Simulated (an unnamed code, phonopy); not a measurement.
```
CaO (Lime, Fm-3m): thermal expansion from first principles
1.0
     0.00000    2.35390    2.35390
     2.35390    0.00000    2.35390
     2.35390    2.35390    0.00000
Ca O
1 1
Direct
  0.00000 0.00000 0.00000
  0.50000 0.50000 0.50000
# method: DFT LDA, scalar-relativistic, plane waves, PAW
# program: the unnamed code and phonopy 4.10.0
# settings of one run: cutoff 487.2 eV, 8×8×8 k-mesh, fixed occupations, highest temperature 1200 K, menu sort converge, 4×4×4 q-mesh
# cost: 8 runs, 11 min in all on 4 threads of Arm Neoverse V2, shared host (the runs of this entry)
# notes: The program’s warnings: thermal expansion settings.
# settings of these figures: LDA, 487.2 eV, k 8×8×8, q 4×4×4
# volume expansion coefficient at 298 K: 34.92 1e-6/K
# C_P at 298 K: 21.28 J/mol-atom/K
# entropy at 298 K: 19.78 J/mol-atom/K
# isothermal bulk modulus at 298 K: 120.2 GPa
# Grüneisen parameter at 298 K: 1.598
# volume at 298 K: 13.22 Å³/atom
# principal linear expansion coefficients at 298 K: 11.64, 11.64, 11.64 1e-6/K
```

[Logs are printed without paths, hosts, clocks, repeated set-up lines and the standing remarks that a program may print on its own settings, such as how far it seeks lower states.]

[Hosts, paths, dates, database ids (printed as entryN), source tags and the programs' standing remarks are cut or masked in the printed files.]

[A step with changed settings may run another functional than the one named; its input shows which.]
